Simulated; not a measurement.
# Functionals, potentials and the resistivity of TlBi2 (P6/mmm)

How much do the functional and the lattice constant change phonon scattering in TlBi2 (P6/mmm)? The first relaxation steps of the session are not shown, so no cell shown is the starting entry, unless a step says so.

Main program and level: unnamed code; DFT PBEsol, scalar-relativistic, plane waves, PAW, in the first sound run; inputs show where later runs differ.

Experimental background.

For TlBi2 (polycrystal, superconductivity suppressed by 2 T field), “Superconductivity in TlBi2 with a large Kadowaki-Woods ratio” (2022, arxiv:2204.04863) gives, by relaxation calorimetry: Sommerfeld coefficient γ (normal-state electronic specific heat coefficient, at 2 T, fit below …) 8.63 mJ/(mol K²).

## Step 1: The cell after earlier relaxation steps

Symmetry: P6/mmm, No. 191, hexagonal system. The conventional cell has a = 5.622 Å, b = 5.622 Å, c = 3.348 Å, α = 90.00°, β = 90.00°, γ = 120.00°. Tl has 2 Tl at 3.35 Å and 12 Bi at 3.65 Å nearest. Nearest to Bi lie 5 Bi at 3.25 to 3.35 Å and 6 Tl at 3.65 Å. Farther neighbours are not listed.

Coordinates:

```cif
data_structure
_symmetry_space_group_name_H-M 'P 1'
_symmetry_Int_Tables_number 1
_cell_length_a 5.6220
_cell_length_b 5.6220
_cell_length_c 3.3477
_cell_angle_alpha 90.000
_cell_angle_beta 90.000
_cell_angle_gamma 120.000
_cell_volume 91.63
loop_
_atom_site_label
_atom_site_type_symbol
_atom_site_fract_x
_atom_site_fract_y
_atom_site_fract_z
_atom_site_occupancy
Tl1 Tl 0.00000 0.00000 0.00000 1
Bi2 Bi 0.66667 0.33333 0.50000 1
Bi3 Bi 0.33333 0.66667 0.50000 1
```

## Step 2: Relaxing tightly for phonons

Phonons are second derivatives about the minimum, so the remaining forces must be small: the thresholds are tightened. Earlier relaxation steps are not shown.

File input.yaml:

```yaml
crystal:
  lattice:
    - [5.6219568727, 0.0, 0.0]
    - [-2.8109784363, 4.8687574707, 0.0]
    - [0.0, 0.0, 3.347698077]
  atoms:
    - { symbol: Tl, position: [0.0, 0.0, 0.0] }
    - { symbol: Bi, position: [0.6666666667, 0.3333333333, 0.5] }
    - { symbol: Bi, position: [0.3333333333, 0.6666666667, 0.5] }
kpoints:
  mp_grid: { grid: [6, 6, 8] }
hamiltonian:
  xc: pbesol
scf:
  occupations: { method: methfessel_paxton, width: 0.2 }
output:
  forces: true
  stress: true
  eigenvalues: true
relax:
  adjacent_minimum: "off"
  f_tol: 0.001
  max_steps: 60
  cell: { stress_tol: 0.01 }
```

The run is started by

```bash
$ dft run input.yaml --threads 8 --pin off --max-ram 16384MiB --backend cpu --events-out ev --progress --plain --runs-dir out
```

Numbers of over 12 decimals in the logs are rounded to 6 here.

What it wrote:

```text
[the first part of the log is left out]
  E_paw        = -31035.547469  (= ΣΔE_a)
  E_vpaw       = -846.681744  (= ΣTr[D̂ρ^β])
  E_aug_tail   = -0.000880  (compensation charges beyond the density's cutoff)
  E_ewald      = -4099.219869
  E_core_change = 0.217769  (= ΣΔE_core)
  E_smearing   = -0.001969  (= −TS)
  E_closure    = 0.000000  (closes the sum)
  Σ components = -35779.763959   (vs F -35779.763959, Δ=0.00e0)
--- Forces (eV/Å), atoms counted from 1 ---
  atom   1  Tl    -0.00000000     0.00000000     0.00000000
  atom   2  Bi    -0.00000000     0.00000000     0.00000000
  atom   3  Bi     0.00000000    -0.00000000     0.00000000
  max |Σ_I F_I| component: 5.55e-17 eV/Å
--- Stress (GPa, compression-positive) ---
        0.000698       0.000000       0.000000
        0.000000       0.000698      -0.000000
        0.000000      -0.000000       0.000971
  P = ⅓ Tr σ = 0.0008 GPa (0.008 kbar)
--- Band table (eV; the first three rows and the last of 35) ---
  k-point 0: bands = ["-11.9363", "-11.8399", "-11.8399", "-11.8226", "-11.7553", "-11.7553", "-11.7454", "-11.7454", "-11.6968", "-11.6968", "-2.0281", "-0.6927", "-0.3858", "-0.3858", "-0.2131", "-0.2131", "1.1737", "5.0290", "7.7782", "7.7782", "9.0611", "9.0611", "13.3668", "16.7475", "17.7215", "17.9126"]
  k-point 1: bands = ["-11.9054", "-11.8388", "-11.8388", "-11.7888", "-11.7669", "-11.7669", "-11.7445", "-11.7445", "-11.7064", "-11.7064", "-1.8449", "-0.5980", "-0.3762", "-0.3762", "-0.2559", "-0.2559", "1.3426", "5.1465", "7.9477", "7.9477", "9.3208", "9.3208", "11.6568", "14.9715", "17.7191", "17.7191"]
  k-point 2: bands = ["-11.8362", "-11.8362", "-11.8307", "-11.7948", "-11.7948", "-11.7424", "-11.7424", "-11.7292", "-11.7292", "-11.7069", "-1.3273", "-0.3693", "-0.3561", "-0.3561", "-0.3533", "-0.3533", "1.8197", "5.3929", "8.4107", "8.4107", "9.4148", "10.0732", "10.0732", "12.2563", "14.9758", "16.5283"]
  k-point 34: bands = ["-11.9026", "-11.8438", "-11.8159", "-11.8159", "-11.7988", "-11.7988", "-11.7537", "-11.6634", "-11.6254", "-11.6254", "-0.5931", "-0.5931", "-0.3257", "-0.3257", "-0.0732", "1.1645", "1.1645", "6.3001", "7.2208", "7.2455", "7.2455", "11.6763", "11.6763", "12.3736", "14.3099", "14.3099"]
--- Relaxed structure (3 steps of the walk, 3 accepted, 1 SCFs on fresh bases) ---
  F+E_penalty+E_count = -35779.76395881 eV   max|allowed force component| = 1.234e-16 eV/Å   (the final SCF, on the basis selected at the relaxed cell)
  cell:  # Å, volume = 91.6693 Å³
    - [5.625686, -2.888665998996227e-11, 0.0]
    - [-2.812843, 4.871987, 0.0]
    - [0.0, 0.0, 3.344583]
  atoms:
    - { symbol: Tl, position: [0, 0, 0.0] }
    - { symbol: Bi, position: [0.666667, 0.333333, 0.500000] }
    - { symbol: Bi, position: [0.333333, 0.666667, 0.500000] }
```

It took 4.8 s on 8 threads of Arm Neoverse N1, shared host; peak memory 0.52 GiB.

Little changed from the start: no atom moved by 0.005 Å and no cell edge by 0.1 %.

Numbers from this step:

```
pressure          : 7.89e-4 GPa
volume per atom   : 30.56 Å³
metallic on mesh  : yes
gap on the k-mesh : 0 eV
```

The largest force is now zero by symmetry and the largest stress component 9.7e-4 GPa.

## Step 3: Relaxing tightly for phonons (LDA, PAW)

The cell is relaxed at this level, with tight thresholds.

This step: DFT LDA, scalar-relativistic, plane waves, PAW.

input.yaml, as its differences from that of step 2:

```diff
@@ -12,3 +12,3 @@
 hamiltonian:
-  xc: pbesol
+  xc: lda
 scf:
```

Total energies of two functionals don't compare.

What it wrote:

```text
[the first part of the log is left out]
  E_paw        = -30572.719409  (= ΣΔE_a)
  E_vpaw       = -851.464081  (= ΣTr[D̂ρ^β])
  E_aug_tail   = -0.001018  (compensation charges beyond the density's cutoff)
  E_ewald      = -4141.078902
  E_core_change = -0.151331  (= ΣΔE_core)
  E_smearing   = -0.001195  (= −TS)
  E_closure    = -0.000000  (closes the sum)
  Σ components = -35318.368708   (vs F -35318.368708, Δ=0.00e0)
[...]
--- Stress (GPa, compression-positive) ---
       -0.005820       0.000000       0.000000
       -0.000000      -0.005820       0.000000
        0.000000       0.000000       0.007239
  P = ⅓ Tr σ = -0.0015 GPa (-0.015 kbar)
--- Band table (eV; the first three rows and the last of 35) ---
[...]
--- Relaxed structure (4 steps of the walk, 4 accepted, 1 SCFs on fresh bases) ---
[...]
cell:  # Å, volume = 88.9174 Å³
    - [5.568650, -2.8593789605134286e-11, 0.0]
    - [-2.784325, 4.822592, 0.0]
    - [0.0, 0.0, 3.310976]
  atoms:
    - { symbol: Tl, position: [0, 0, 0.0] }
    - { symbol: Bi, position: [0.666667, 0.333333, 0.500000] }
    - { symbol: Bi, position: [0.333333, 0.666667, 0.500000] }
```

Wall time 5.8 s (8 threads); peak memory 0.5 GiB; 39 s of CPU time.

Step by step:

```tsv
step	energy less that of the first step (eV)	largest force component (eV/Å)	pressure (GPa)	volume (Å³)
1	0.0000	0.0000	-1.46	91.63
2	-0.0124	0.0000	0.44	88.18
3	-0.0133	0.0000	-0.03	88.96
4	-0.0133	0.0000	0.00	88.92
5	-0.0128	0.0000	0.00	88.92
```

The log counts 1 steps on a newly chosen plane-wave basis, not all of them marked here; energy and pressure can jump at such steps.

```tsv
conventional cell, symmetrised	before	after	change
a (Å)	5.622	5.569	-0.9 %
b (Å)	5.622	5.569	-0.9 %
c (Å)	3.348	3.311	-1.1 %
volume (Å³/atom)	30.54	29.64	-3.0 %
```

Final coordinates:

```xyz
3
Lattice="5.5686 0.0000 0.0000 -2.7843 4.8226 0.0000 0.0000 0.0000 3.3110" Properties=species:S:1:pos:R:3 pbc="T T T"
Tl    0.0000    0.0000    0.0000
Bi    2.7843    1.6075    1.6555
Bi    0.0000    3.2151    1.6555
```

Numbers from this step:

| Property | Result |
| --- | --- |
| pressure | -0.001467 GPa |
| volume per atom | 29.64 Å³ |

The largest force is now zero by symmetry and the largest stress component 0.0072 GPa, small enough for phonons.

## Step 4: Resistivity: LDA at its own relaxed cell

The functional sets the lattice constant, the bands and the force constants.

File input.yaml:

```yaml
crystal:
  lattice:
    - [5.568649918, 0.0, 0.0]
    - [-2.784324959, 4.8225922938, 0.0]
    - [0.0, 0.0, 3.310976288]
  atoms:
    - { symbol: Tl, position: [0.0, 0.0, 0.0] }
    - { symbol: Bi, position: [0.6666666667, 0.3333333333, 0.5] }
    - { symbol: Bi, position: [0.3333333333, 0.6666666667, 0.5] }
kpoints:
  mp_grid: { grid: [6, 6, 6] }
hamiltonian:
  xc: lda
scf:
  occupations: { method: methfessel_paxton, width: 0.2 }
output:
  eigenvalues: true
phonons:
  method: dfpt
  qmesh: [3, 3, 2]
  temperatures: { t_max: 1000, t_step: 50 }
  qpath:
    path:
      - [[0.0, 0.0, 0.0], [0.5, 0.0, 0.0], [0.33333333, 0.33333333, 0.0], [0.0, 0.0, 0.0], [0.0, 0.0, 0.5], [0.5, 0.0, 0.5], [0.33333333, 0.33333333, 0.5], [0.0, 0.0, 0.5]]
      - [[0.5, 0.0, 0.5], [0.5, 0.0, 0.0]]
      - [[0.33333333, 0.33333333, 0.5], [0.33333333, 0.33333333, 0.0]]
    npoints: 10
  electrical_resistivity:
    mesh: [8, 8, 12]
    temperatures: [20.0, 50.0, 80.0, 100.0, 150.0, 200.0, 273.0, 300.0, 400.0, 500.0, 600.0, 800.0]
  superconductivity: { mesh: [8, 8, 12], eliashberg_equations: false }
```

What it wrote:

```text
[...]
Crystal: 3 atoms, lattice volume = 88.917 Å³
Basis set: ecut = 420 eV, 1703 PW (Γ), exchange–correlation on 80×80×48 points (8 copies of the dense FFT grid, shifted against one another)
Bands: 26, of which v1, the nominal top of the filled ones, is band 22 counted from 1 (21 counted from 0)
Symmetry: 24 space group operations
k-points: 28 of 216
[...]
SCF iter   1: F=—  HF=-35318.346081 eV  |F-HF|=—  |Δ(HF+E_count)|=         —  Δρ=4.39e-3  dr2=1.67e-2  ethr=1.77e-3  ⟨swp⟩=5.9  Hψ=3305  notcnv=0
[...]
SCF iter   9: F=-35318.339642 eV  HF=-35318.339642 eV  |F-HF|=0.00e0  |Δ(HF+E_count)|=  3.64e-11  S|Δr|=    0.00e0  Δρ=1.04e-7  dr2=9.49e-12  ethr=1.00e-12  ⟨swp⟩=5.7  Hψ=4405  notcnv=0
SCF 1 converged in 9 iterations: F = -35318.339642 eV  dr2 = 9.49e-12
[...]
phonons: the bands overlap, so this run is a metal and interpolates without the dipole-dipole term. If the crystal is really an insulator or semiconductor, its LO-TO splitting is missing
NSCF: frozen V_eff on 28 k-points
[...]
DFPT response loops at q = (0, 0, 0) (fractional): preconditioner auto → Kerker (q_TF=auto, 2.417 Å⁻¹) (partly filled bands, converged f_vac=0.000); β = 1.00, the filter's whole step (`scf.mixing.beta` (0.50) is not read by the response loops under this deck's `scf.mixing.preconditioner`; to damp them name `kerker` or `kerker_dos`, under which they read `scf.mixing.beta`, and type it under 1.00, their step now; both keys bind the ground state too); Broyden in place of MSR1
[...]
SCF iter   1: F=—  HF=-35318.346081 eV  |F-HF|=—  |Δ(HF+E_count)|=         —  Δρ=4.39e-3  dr2=1.67e-2  ethr=1.77e-3  ⟨swp⟩=5.9  Hψ=3305  notcnv=0
[...]
SCF iter   9: F=-35318.339642 eV  HF=-35318.339642 eV  |F-HF|=1.46e-11  |Δ(HF+E_count)|=  3.64e-11  S|Δr|=    0.00e0  Δρ=1.04e-7  dr2=9.48e-12  ethr=1.00e-12  ⟨swp⟩=2.0  Hψ=2575  notcnv=0
SCF 2 converged in 9 iterations: F = -35318.339642 eV  dr2 = 9.48e-12
[...]
SCF converged after 9 iterations
Stability not checked: this state was not tested for a lower state beside it, because cold or Methfessel-Paxton smearing, or corrected tetrahedra, fill the levels in a way that the test cannot read (fill_not_monotonic; see scf.lower_state_search)
Free energy (F): -35318.339642 eV
[...]
Internal energy: -35318.334539 eV  (E = F + TS)
E sigma→0 (E₀):  -35318.338366 eV
Entropy (-TS):   -0.005103 eV (-1.701 meV/atom)
Fermi energy:    11.555151 eV
[...]
--- Band table (eV; the first three rows and the last of 28) ---
  k-point 0: bands = [... 18 lower, 8.0097, 8.0097, 9.2691, 9.2691, 13.7046, 17.2363, 18.2331, 18.3656]
  k-point 1: bands = [... 18 lower, 8.3112, 8.3112, 9.7425, 9.7425, 11.1450, 14.4786, 17.4284, 17.8919]
  k-point 2: bands = [... 18 lower, 8.8666, 9.0504, 9.0504, 11.0413, 11.0794, 11.0794, 13.4119, 15.6537]
  k-point 27: bands = [... 18 lower, 7.3829, 7.4526, 7.4526, 12.0227, 12.0227, 12.6451, 14.6267, 14.6267]
--- Phonons (Γ-DFPT): 4 representative perturbations + reference (Σ response iterations 16) ---
  ASR residual: 7.901e-5 → 0.000e0 eV/Å²; symmetrization residual: 4.159e-7 eV/Å²
  ASR residual per site (eV/Å²): 3.84e-5 7.90e-5 7.90e-5
  Γ frequencies (cm⁻¹): 0.00 0.00 0.00 24.25 33.25 58.60 58.60 96.69 96.69
--- Phonons (arbitrary-q DFPT): 6 irreducible q on the 3×3×2 mesh ---
  q = [0.0000, 0.0000, 0.0000] (star 1, of the zone-centre solve; hermiticity 2.07e-7, symmetrization 1.89e-12): -0.00 -0.00 0.00 24.25 33.25 58.60 58.60 96.69 96.69
  q = [0.0000, 0.0000, -0.5000] (star 1, 4 solved perturbations in 160 linear systems a pass and spin channel, the states on 52 of 216 k-point pairs; hermiticity 1.70e-11, symmetrization 4.61e-12): 36.74 36.74 38.63 38.63 60.44 70.87 71.93 77.70 77.70
  q = [0.0000, 0.3333, 0.0000] (star 6, 6 solved perturbations on 84 of 216 k-point pairs; hermiticity 2.00e-7, symmetrization 2.89e-12): 18.86 20.58 30.58 35.27 40.94 45.79 50.71 71.80 73.35
[...]
sum rule: each row above includes the acoustic sum rule's correction from the zone centre's row sums; it moved no ω² by more than (0.32 cm⁻¹)²
  mesh force constants: q→R imaginary residual 0.00e0; ASR residual 7.901e-5 → 0.000e0 eV/Å²; symmetrization residual 1.776e-15 eV/Å²
  interpolated dispersion: 93 rows × 9 modes
  density of states and harmonic sums: on the 15×15×20 q-mesh, interpolated from the force constants of a 3×3×2 supercell (no non-analytic term)
  largest difference from the sums on the solved wave vectors: F 3.58e-2 eV, S 5.01e-5 and C_V 1.43e-5 eV/K
  zero-point energy: 0.028492 eV/cell   skipped modes (ω ≤ 0): 3   left out of the sums: 7.41e-5 of the cell's modes: C_V's classical limit lies that fraction below 3 k_B per atom; for a crystal, a wire or a layer, F and S can be off by more, and a phonons.interpolated_qmesh denser along its periods is the remedy for the sampling
--- Electrical resistivity: potentials and phonons of a 3×3×2 supercell ---
  scattering by harmonic phonons alone, with no dipole-dipole term; scattering by other electrons, impurities, surfaces and spin disorder is left out, and so is spin–orbit coupling
  the resistivity is that of a variational response, whose dependence on the energy is improved iteratively
  at the Fermi level of each mesh (of a tensor a third of its trace):
           mesh   spin    states/(eV spin)  plasma energy (eV)         λ      λ_tr    ħω_log (meV)
         8×8×12                     0.7458              8.1471    1.1908    1.1799           5.132
          4×4×6                     0.9428              8.0279    1.4553    1.4588           5.047
  resistivity on the deck's mesh, µΩ·cm:
     T (K)       trace/3  mesh converged            xx            yy            zz    lowest order   relaxation time
     20.00     6.6491e-1              no     7.5738e-1     7.5738e-1     4.7997e-1       8.3184e-1         7.1250e-1
     50.00      3.2858e0              no      3.6533e0      3.6533e0      2.5507e0        3.5758e0          3.3875e0
     80.00      5.7769e0              no      6.4138e0      6.4138e0      4.5032e0        6.1286e0          5.9262e0
    100.00      7.3337e0              no      8.1398e0      8.1398e0      5.7214e0        7.7521e0          7.5165e0
    150.00      1.1139e1              no      1.2360e1      1.2360e1      8.6964e0        1.1701e1          1.1409e1
    200.00      1.4863e1              no      1.6494e1      1.6494e1      1.1599e1        1.5585e1          1.5221e1
    273.00      2.0238e1              no      2.2460e1      2.2460e1      1.5792e1        2.1212e1          2.0726e1
    300.00      2.2222e1              no      2.4660e1      2.4660e1      1.7347e1        2.3283e1          2.2758e1
    400.00      2.9487e1              no      3.2705e1      3.2705e1      2.3051e1        3.0905e1          3.0201e1
    500.00      3.6677e1              no      4.0652e1      4.0652e1      2.8726e1        3.8456e1          3.7568e1
    600.00      4.3785e1              no      4.8483e1      4.8483e1      3.4391e1        4.5946e1          4.4857e1
    800.00      5.7905e1              no      6.3959e1      6.3959e1      4.5796e1        6.0822e1          5.9332e1
  mean free path at 20 K (of a tensor a third of its trace): 179 nm by what each carries, 148 by the Fermi surface alone
  Hall coefficient in a weak field at 20 K (a third of the trace): 1.763e-11 m³/C (as a tensor it moves by 41.4 % between the two finest meshes); by each state's relaxation time: 2.010e-12 m³/C; by a constant relaxation time: -5.200e-11 m³/C
[...]
the resistivity times a path that all electrons share, by the Fermi surface of the deck's mesh alone (a third of the trace): 9.746e-16 Ω·m²
  not converged in the mesh (λ; λ_tr; the resistivity at 20 K by 26.01 %; the resistivity at 50 K by 39.82 %; the resistivity at 80 K by 45.19 %; the resistivity at 100 K by 46.36 %; the resistivity at 150 K by 48.31 %; the resistivity at 200 K by 46.75 %; the resistivity at 273 K by 45.79 %; the resistivity at 300 K by 45.40 %; the resistivity at 400 K by 44.22 %; the resistivity at 500 K by 42.67 %; the resistivity [...]
  vibrations of 18 cells: unjudged by the run; compare a larger repeat
  the changes of the potential over all sites missed a rigid shift's by 0.00 % (the site terms' by 0.03 %)
  between the force constants' wavevectors the phonons are obtained by Fourier interpolation alone: along a vector of fewer than three repeats the shortest translation of the supercell is 6.622 Å, and under 8.038 Å the phonon self-energy is left out by default: enlarge phonons.supercell (under dfpt, phonons.qmesh)
--- Superconductivity: potentials and phonons of a 3×3×2 supercell ---
  pairing by harmonic phonons, in the closed forms alone; spin fluctuations are left out, and so is spin–orbit coupling
           mesh         λ    ħω_log (meV)  μ* declared at (meV)
         8×8×12    1.1908           5.132                6.256
          4×4×6    1.4553           5.047                6.102
  λ by the species' shares of the modes' patterns: Tl 0.3314, Bi 0.8594
  transition temperature on the deck's mesh (K), isotropic and anisotropic, restricted to the Fermi surface (FSR) and over the full bandwidth (FBW), and the last with the density of states resolved in a narrower window:
        μ*   McMillan   Allen–Dynes      iso. FSR      iso. FBW    aniso. FSR    aniso. FBW  narrow window
      0.08      5.687         6.237             -             -             -             -              -
      0.10      5.281         5.744             -             -             -             -              -
      0.12      4.878         5.269             -             -             -             -              -
      0.13      4.679         5.037             -             -             -             -              -
      0.14      4.480         4.809             -             -             -             -              -
      0.16      4.088         4.364             -             -             -             -              -
      0.20      3.327         3.521             -             -             -             -              -
  not judged without the Eliashberg equations: between neighbouring meshes, the two finest first, λ moves by 22.22 %
  vibrations of 18 cells: unjudged by the run; compare a larger repeat
[...]
```

It took 3 min on 8 threads; peak memory 1.1 GiB.

In the SCF lines HF is the Harris–Foulkes energy and dr2 the Hartree energy of the density residual, in eV; the loop may stop once dr2 is under the threshold and the program's other checks hold. Hψ counts applications of the Hamiltonian.

Numbers from this step:

```
zero point energy                                                              : 0.02849 eV/cell
share of imaginary modes in the plain interpolation between solved wavevectors : 0
highest frequency, solved or plainly interpolated                              : 96.7 cm⁻¹
Debye temperature (second moment)                                              : 101 K
resistivity at 300 K                                                           : 22.22 μΩ cm, mean of the axes
coupling constant λ                                                            : 1.191
density of states at the Fermi level                                           : 0.7458 states/eV a spin and cell
log mean phonon energy ħω_log                                                  : 5.132 meV
transport coupling constant λ_tr                                               : 1.141, 1.141, 1.259 (xx, yy, zz)
Drude plasma energy                                                            : 7.508, 7.508, 9.294 eV (xx, yy, zz)
resistivity times mean free path                                               : 10.9, 10.9, 7.432 × 10⁻¹⁶ Ω m² (xx, yy, zz)
second-moment phonon energy ħω₂                                                : 6.256 meV
```

(Part 1 of 4 ends here.)

[Logs are printed without paths, hosts, clocks, repeated set-up lines and the standing remarks that a program may print on its own settings, such as how far it seeks lower states.]

[Hosts, paths, dates, database ids (printed as entryN), source tags and the programs' standing remarks are cut or masked in the printed files.]
